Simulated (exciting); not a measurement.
Consider SrAs2O6, space group P-31m.

```xyz
9
Lattice="4.8785 0.0000 0.0000 -2.4393 4.2249 0.0000 0.0000 0.0000 5.4511" Properties=species:S:1:pos:R:3 pbc="T T T"
Sr    0.0000    0.0000    0.0000
As    2.4393    1.4083    2.7255
As    0.0000    2.8166    2.7255
O     3.0073    0.0000    3.7645
O     1.8712    0.0000    1.6866
O     1.5037    2.6044    1.6866
O     0.9356    1.6205    3.7645
O    -0.9356    1.6205    1.6866
O    -1.5037    2.6044    3.7645
```

Absorber: atom 4, with 2 As at 1.84 Å (bent, 100°, site symmetry m). Method: exciting, all-electron LAPW+lo, LDA, exchange and screened direct term (singlet BSE), 3×3×3 shifted k points, 43 conduction bands, |G+q| up to 3 bohr⁻¹, full RPA screening with nempty = 75, Lorentzian half width 0.45 eV.

Question: What does the O K spectrum look like, and is there a bound core exciton?

Bound core exciton? Yes on this mesh: the first bright state (over 5 % of the brightest) lies at -1.23 eV from the Kohn–Sham onset and at -1.64 eV from the lowest bare transition of its own mesh. Maxima (height): -1.2 eV (1.00) and 4.6 eV (0.58).

Energy from the Kohn–Sham onset, core level to the lowest empty state found on the meshes used; Im ε in relative units:

| E (eV) | Im ε |
| --- | --- |
| -5.0 | 0.02 |
| -4.5 | 0.02 |
| -4.0 | 0.03 |
| -3.5 | 0.04 |
| -3.0 | 0.07 |
| -2.5 | 0.11 |
| -2.0 | 0.24 |
| -1.5 | 0.66 |
| -1.0 | 0.88 |
| -0.5 | 0.38 |
| 0.0 | 0.24 |
| 0.5 | 0.17 |
| 1.0 | 0.13 |
| 1.5 | 0.12 |
| 2.0 | 0.18 |
| 2.5 | 0.33 |
| 3.0 | 0.45 |
| 3.5 | 0.51 |
| 4.0 | 0.55 |
| 4.5 | 0.58 |
| 5.0 | 0.56 |
| 5.5 | 0.48 |
| 6.0 | 0.38 |
| 6.5 | 0.31 |
| 7.0 | 0.28 |
| 7.5 | 0.25 |
| 8.0 | 0.23 |
| 8.5 | 0.23 |
| 9.0 | 0.22 |
| 9.5 | 0.19 |
| 10.0 | 0.14 |
| 10.5 | 0.13 |
| 11.0 | 0.13 |
| 11.5 | 0.13 |
| 12.0 | 0.11 |
| 12.5 | 0.10 |
| 13.0 | 0.10 |
| 13.5 | 0.11 |
| 14.0 | 0.10 |
| 14.5 | 0.10 |
| 15.0 | 0.10 |
| 15.5 | 0.10 |
| 16.0 | 0.09 |
| 16.5 | 0.09 |
| 17.0 | 0.09 |
| 17.5 | 0.09 |
| 18.0 | 0.08 |
| 18.5 | 0.08 |
| 19.0 | 0.09 |
| 19.5 | 0.09 |
| 20.0 | 0.09 |

Binding energies aren't converged on 27 k points, and fine structure above the first lines is partly noise of the mesh. Exchange and the short-range direct term aren't converged in the kernel cutoff. The zero comes from the unshifted 3×3×3 ground-state mesh; it is exact only where the band minimum lies on that mesh. The structure is a Materials Project entry, computed there, and may be a hypothetical form.

Wall times in the study that this comes from, which may hold more runs than are used here (exciting, LDA, LAPW, SrAs2O6, 9 atoms, k-mesh 3×3×3), all on 2 MPI ranks of Arm Neoverse V1, shared host:

| run | empty bands | runs | wall time |
| --- | --- | --- | --- |
| SCF | – | 2 | 4.8 to 5 min each |
| core-level BSE | 43 | 1 | 35 min |

Each time is that of one step. Some steps read the files of earlier runs, which need not all be listed here.

[Banner, clock and machine lines of the logs are left out without a mark of their own.]

[Logs are printed without paths, hosts, clocks, repeated set-up lines and the standing remarks that a program may print on its own settings, such as how far it seeks lower states.]

[Hosts, paths, dates, database ids (printed as entryN), source tags and the programs' standing remarks are cut or masked in the printed files.]
